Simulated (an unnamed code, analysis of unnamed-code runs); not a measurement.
**Where Mg_B puts its levels in the gap of BP (F-43m)**

Aim: at which Fermi levels does Mg_B in BP (F-43m) change its charge? The model is a cell of 64 host atoms with 1 B taken out and 1 Mg put in.

Calculated with the unnamed code; place-levels on r2SCAN runs: charge-transition levels and formation energies with image-charge correction and potential alignment at the atomic sites.

### Step 1. The starting structure

The cell holds 64 atoms: 31 B, 32 P and 1 Mg. Cell: a = 9.073 Å, b = 9.073 Å, c = 9.073 Å, α = 90.0°, β = 90.0°, γ = 90.0°. It derives from BP (space group F-43m). Nearest the centre at fractional (0.500, 0.500, 0.500): Mg57 at 0.00 Å, P8 at 1.96 Å, P46 at 1.96 Å, P31 at 1.96 Å, P53 at 1.96 Å, B58 at 3.21 Å, B60 at 3.21 Å, B59 at 3.21 Å.

Known beforehand: the electronic dielectric constant, 9.30, and the static one, 9.45, computed on the host (DFPT, PBEsol, on the LDA cell), and a cell off the functional's own equilibrium shifts the ionic part.

The cell's shortest repeat is 9.1 Å.

### Step 2. Charge states

Levels follow from differences of total energies between charge states, each relaxed by itself.

Random displacements of about 0.05 Å break the site symmetry at the start, so that the relaxation can reach a distorted minimum if there is one. Forces are taken at the zone centre alone. The cell holds 1 electron more than the neutral one, with a uniform background that keeps it neutral on the whole.

The sampling was tested on the host first: at the k-points planned (1x1x1 Gamma-centred) its energy lies 0.108 eV an atom from the dense-mesh value, so the final energies take a denser sampling.

One of the inputs; charge, spin and start change from state to state.

Contents of qm1.relax_smeared/input.yaml:

```yaml
crystal:
  lattice:
    - [9.07280782, 0.0, 0.0]
    - [0.0, 0.0, -9.07280782]
    - [0.0, 9.07280782, 0.0]
  atoms:
    - { symbol: B, position: [0.0, 0.0, 0.0] }
    - { symbol: B, position: [0.0, 0.25, 0.25] }
[... 5 atom lines left out ...]
    - { symbol: P, position: [0.375, 0.375, 0.375] }
[... 3 atom lines left out ...]
    - { symbol: B, position: [0.25, 0.25, 0.5] }
[... 6 atom lines left out ...]
    - { symbol: B, position: [0.25, 0.5, 0.25] }
[... 7 atom lines left out ...]
    - { symbol: B, position: [0.25, 0.5, 0.75] }
    - { symbol: B, position: [0.25, 0.75, 0.5] }
[... 2 atom lines left out ...]
    - { symbol: P, position: [0.375, 0.625, 0.625] }
[... 2 atom lines left out ...]
    - { symbol: B, position: [0.5, 0.25, 0.25] }
[... 3 atom lines left out ...]
    - { symbol: P, position: [0.625, 0.375, 0.125] }
[... 1 atom line left out ...]
    - { symbol: P, position: [0.875, 0.375, 0.375] }
[... 1 atom line left out ...]
    - { symbol: B, position: [0.5, 0.25, 0.75] }
[... 1 atom line left out ...]
    - { symbol: B, position: [0.75, 0.25, 0.5] }
[... 1 atom line left out ...]
    - { symbol: P, position: [0.625, 0.375, 0.625] }
[... 3 atom lines left out ...]
    - { symbol: B, position: [0.5, 0.75, 0.25] }
    - { symbol: B, position: [0.75, 0.5, 0.25] }
[... 1 atom line left out ...]
    - { symbol: P, position: [0.625, 0.625, 0.375] }
[... 3 atom lines left out ...]
    - { symbol: Mg, position: [0.5, 0.5, 0.5] }
    - { symbol: B, position: [0.5, 0.75, 0.75] }
    - { symbol: B, position: [0.75, 0.5, 0.75] }
    - { symbol: B, position: [0.75, 0.75, 0.5] }
[... 2 atom lines left out ...]
    - { symbol: P, position: [0.875, 0.625, 0.625] }
    - { symbol: P, position: [0.875, 0.875, 0.875] }
  host:
    repeats: [2, 2, 2]
    atoms:
      - { symbol: B, position: [0.0, 0.0, 0.0] }
      - { symbol: B, position: [0.0, 0.5, 0.5] }
      # ... 6 more atoms of the perfect host
total_charge: -1
basis:
  ecutwfc: 500
  xc_grid: 2
hamiltonian:
  xc: r2scan
kpoints:
  mp_grid: { grid: [1, 1, 1] }
scf:
  occupations: { method: fermi_dirac, width: 0.01 }
  max_iter: 60
output:
  forces: true
  charged_corrections:
    epsilon: 9.3
    static_epsilon: 9.45
    defect_position: [0.5, 0.5, 0.5]
relax:
  f_tol: 0.01
  max_steps: 80
  random_displacement: { amplitude: 0.05, seed: 5682 }
checkpoint:
  write: "../qm1.relax_smeared.run"
  compress: false
  write_wavefunctions: true
  write_every: 100000
```

The run is started by

```bash
$ dft run input.yaml --threads 4 --pin off --max-ram 7536MiB --backend cpu --events-out ev --progress --plain --runs-dir out
```

The relaxed structure is kept and the sampling changed to a 2×2×2 shifted mesh.

The run of this state that the levels use, under r2SCAN:

Contents of qm1.point/input.yaml:

```yaml
crystal:
  checkpoint: "../qm1.relax_smeared.run"
  host: checkpoint
total_charge: -1
basis:
  ecutwfc: 500
  xc_grid: 2
hamiltonian:
  xc: r2scan
kpoints:
  mp_grid: { grid: [2, 2, 2], shift: [0.5, 0.5, 0.5] }
scf:
  occupations: { method: fermi_dirac, width: 0.01 }
  max_iter: 60
output:
  forces: true
  eigenvalues: true
  charged_corrections:
    epsilon: 9.3
    static_epsilon: 9.45
    defect_position: [0.5, 0.5, 0.5]
  eigenstates: { localisation: true }
  populations: true
  band_densities: [{ bands: [v1, v1] }, { bands: [c1, c1] }]
  write_density: true
  write_potential: true
  volumetric_format: npy
  elf: true
checkpoint:
  read: "../qm1.relax_smeared.run"
  write: "../qm1.point.run"
  compress: false
  write_wavefunctions: false
  write_every: 100000
```

Relaxations under r2SCAN at the zone centre alone; times on 4 threads of Arm Neoverse V1, shared host:

```tsv
charge	moment (μB)	occupations	outcome	steps	largest displacement against the far atoms (Å)	time
0	1	fermi-dirac	converged	10	0.35	3.2 min
−1	0	fermi-dirac	converged	5	0.31	36 s
```

Single points under r2SCAN at a 2×2×2 shifted mesh; times on 4 threads of Arm Neoverse V1, shared host:

```tsv
charge	moment (μB)	occupations	outcome	time
0	1	fermi-dirac	converged	3.7 min
−1	0	fermi-dirac	converged	37 s
```

Distances (Å) from Mg57 to the nearest atoms after relaxation with r2SCAN:

```tsv
charge	moment (μB)	1.	2.	3.	4.	5.	6.
−1	0	P 2.27	P 2.27	P 2.27	P 2.27	B 3.27	B 3.27
0	1	P 2.27	P 2.27	P 2.27	P 2.31	B 3.25	B 3.25
```

### Step 3. Placing the levels, r2SCAN

A charged cell interacts with its images and the background, and its potential has another zero than the host's. place-levels removes the first by a point-charge model, screened by the static dielectric constant since the ions have relaxed around the charge, and the second by comparing potentials at atoms far from the defect.

The host is a run of the defect-free crystal in the same cutoffs, grids and k-points, so that basis and sampling errors cancel in part in the differences. The host is run in a cell of 8 atoms on a matching mesh. Its band edges are searched through the zone by a band path, so the gap is smaller than, or equal to, that on the mesh. Chemical potentials are energies per atom of B (alpha-rhombohedral (B12)) and Mg (hcp), run with the same functional and cutoff.

Contents of levels.point.yaml:

```yaml
host:
  run: host.point.run
states: [q0_M1.point.run, qm1.point.run]
geometry_from:
  q0_M1.point.run: q0_M1.relax_smeared.run
  qm1.point.run: qm1.relax_smeared.run
chemical_potentials:
  B:
    energy: -156.553983
    dataset: "<sha256 of the dataset>"
  Mg:
    energy: -1926.408907
    dataset: "<sha256 of the dataset>"
epsilon: 9.3
static_epsilon: 9.45
vertical:
  - { from: qm1.point.run, to: qm1.point_neutral.run }
```

The run is started by

```bash
$ dft place-levels levels.point.yaml -- --threads 4 --pin off --max-ram 7536MiB
```

Numbers of over 12 decimals in the logs are rounded to 6 here.

What it wrote:

```text
[... repeated set-up lines and file paths are left out, and long positions are rounded to six places ...]
(0/-1) 0.259 eV above the valence edge, 1.152 eV under the conduction edge
formation energy of charge 0: +4.575 eV with the Fermi level at the valence edge
formation energy of charge -1: +4.833 eV with the Fermi level at the valence edge
vertical -1 to 0: no energy, since no alignment is typed
  the change from vertical[0].from (qm1.point.run) to vertical[0].to (qm1.point_neutral.run): by its potential at epsilon 9.3 it stands at 0.499 0.500 0.500, with an rms radius of about 4.0 Å (2.3 2.3 2.3 Å across the planes of the cell's vectors); [...]
  edges by r2scan, gap 1.410 eV; the host is sampled to repeats of 25.66 Å
  the defect's cells are sampled to repeats of 25.66 Å, like sampling
  charge 0: +0.000 eV for its dipole among its images, +0.000 omitted
  states[0] (q0_M1.point.run): levels filled in part (TS 0.006 eV): its energy is of no whole electron's
  charge -1: -31089.7493 eV with its correction of +0.072 eV, at epsilon 9.45, aligned at sites: +0.1666 eV, mean over 35 atomic sites at or beyond 4.54 Å from the defect at [0.5000, 0.5000, 0.5000], with +0.000000 for the charge's moments and without [...]
  of states[0] (q0_M1.point.run): its alignment with the host at atomic sites is doubtful: the mean over the far sites moves by -0.1078 eV from their farther parts to their nearer, more than 0.05 eV. [...]
  of states[1] (qm1.point.run): it parts from the run at its places by a charge that spreads by about 2.3 Å along one vector (1.6 Å or more is wide), by its potential at epsilon 9.3, taken for that of held ions (one typed too small widens it), where the cell [...]
  of vertical[0].from (qm1.point.run): it parts from the run at its places by a charge that spreads by about 2.3 Å along one vector (1.6 Å or more is wide), by its potential at epsilon 9.3, taken for that of held ions (one typed too small widens it), where [...]
  vertical[0].to (qm1.point_neutral.run): levels filled in part (TS 0.014 eV): its energy is of no whole electron's
  of vertical[0].to (qm1.point_neutral.run): stability_check_not_made
```

Run time: 0.2 s. Hardware: 4 threads of Arm Neoverse V1, shared host.

Levels between the charges placed, in eV above the valence top:

```tsv
	gap (eV)	(0/−1)
r2SCAN	1.41	0.26
```

Corrections by state:

```tsv
charge	moment (μB)	image terms and alignment (eV)	band filling (eV)	ε used	over the lowest of its charge, as the program ranks them, band filling apart (eV)
0	1.0	0.000	-	-	0.000
−1	0.0	0.072	-	9.45	0.000
```

The charged structures listed were also run neutral, and place-levels reads from each pair, by the potential or the spins, how wide the charge is by which they differ; that can be the carrier of either run.

```tsv
charge	rms radius (Å)	spread where it is widest against the cell (Å)	wide from (Å)	reading
−1	4.0	2.31	1.57	wide
```

The neutral runs of these pairs need not share the spin of the lowest neutral state, and very wide values only mean spread over the cell.

From the program's caveats on the states, each cut to its opening words:

- charge 0 (1 μB): its alignment with the host at atomic sites is doubtful: the mean over the far sites moves by -0.1078 eV from their farther parts to their nearer, more than [...]
- charge 0 (1 μB): its sublattices stand up to 0.0025 Å off the host's, which by the two runs' forces adds about +0.01 eV to its energy against the host's, and moves the band [...]
- charge 0 (1 μB): flagged: stability check not made
- charge −1: it parts from the run at its places by a charge that spreads by about 2.3 Å along one vector (1.6 Å or more is wide), by its potential at epsilon 9.3, taken [...]
- charge −1: its alignment with the host at atomic sites is doubtful: the mean over the far sites moves by -0.1529 eV from their farther parts to their nearer, more than [...]

The host's formation energy from the elements is -0.484 eV per atom; it sets how far the chemical potentials can move.

Limit set by the element alone; other compounds of these elements are not counted. Chemical potentials from the elements' reference states: B 0.00 eV, P -0.97 eV, Mg 0.00 eV. Formation energies (B-rich), with the Fermi level at the valence top and at the conduction bottom (gap 1.41 eV):

```tsv
charge	at valence top (eV)	at conduction bottom (eV)	correction included (eV)
0	4.57	4.57	0.00
−1	4.83	3.42	0.07
```

```csv
Fermi level (eV),lowest formation energy (eV)
0.00,4.57
0.13,4.57
0.26,4.57
0.38,4.45
0.51,4.32
0.64,4.19
0.77,4.06
0.90,3.94
1.03,3.81
1.15,3.68
1.28,3.55
1.41,3.42
```

Limit set by the element alone; other compounds of these elements are not counted. Chemical potentials from the elements' reference states: P 0.00 eV, B -0.97 eV, Mg 0.00 eV. Formation energy by charge state (P-rich; gap 1.41 eV):

```tsv
charge	at valence top (eV)	at conduction bottom (eV)	correction included (eV)
0	3.61	3.61	0.00
−1	3.86	2.45	0.07
```

(Fermi level (eV), lowest formation energy (eV)): (0.00, 3.61), (0.13, 3.61), (0.26, 3.61), (0.38, 3.48), (0.51, 3.35), (0.64, 3.22), (0.77, 3.09), (0.90, 2.97), (1.03, 2.84), (1.15, 2.71), (1.28, 2.58), (1.41, 2.45)

### Step 4. Results

* gap of the host: 1.41 eV (r2SCAN)
* level (0/minus 1): 0.26 eV above the valence top
* lowest of the charges placed, just above the valence top (0.02 eV): 0
* lowest of the charges placed, just below the conduction bottom (0.02 eV): −1
* lowest formation energy at mid-gap of the charges run, B-rich: 4.13 eV
* lowest formation energy at mid-gap of the charges run, P-rich: 3.16 eV

Of the charges placed (−1 and 0), the lowest changes at 0.26 eV (0/−1) above the valence top, in a gap of 1.41 eV. Charges above 0 and below −1 were not placed, so these runs say nothing of levels that involve them. States placed: 0 at 1 μB; −1 at 0 μB. Other spin states or structures, where not listed, weren't placed. Mg is taken at its element; compounds, which aren't counted here, bound the chemical potentials and would shift these formation energies. The program doubts the alignment of potentials for at least one state, a sign that the cell is small. What this leaves open: r2SCAN makes the gap too small and tends to spread out bound carriers; force components of up to 0.23 eV/Å remain in a run at the final settings.

[Logs are printed without paths, hosts, clocks, repeated set-up lines and the standing remarks that a program may print on its own settings, such as how far it seeks lower states.]

[Hosts, paths, dates, database ids (printed as entryN), source tags and the programs' standing remarks are cut or masked in the printed files.]

[Where a table of states has a column of steps, it counts the stored structures, which are thinned; the runs took as many ionic steps or more.]

[A defect's name tells the site on which it was built; relaxed atoms can leave that site.]

[For some hosts the program warned that the k-mesh of the response run may be too coarse for force constants and the static dielectric constant; such warnings are not shown here.]
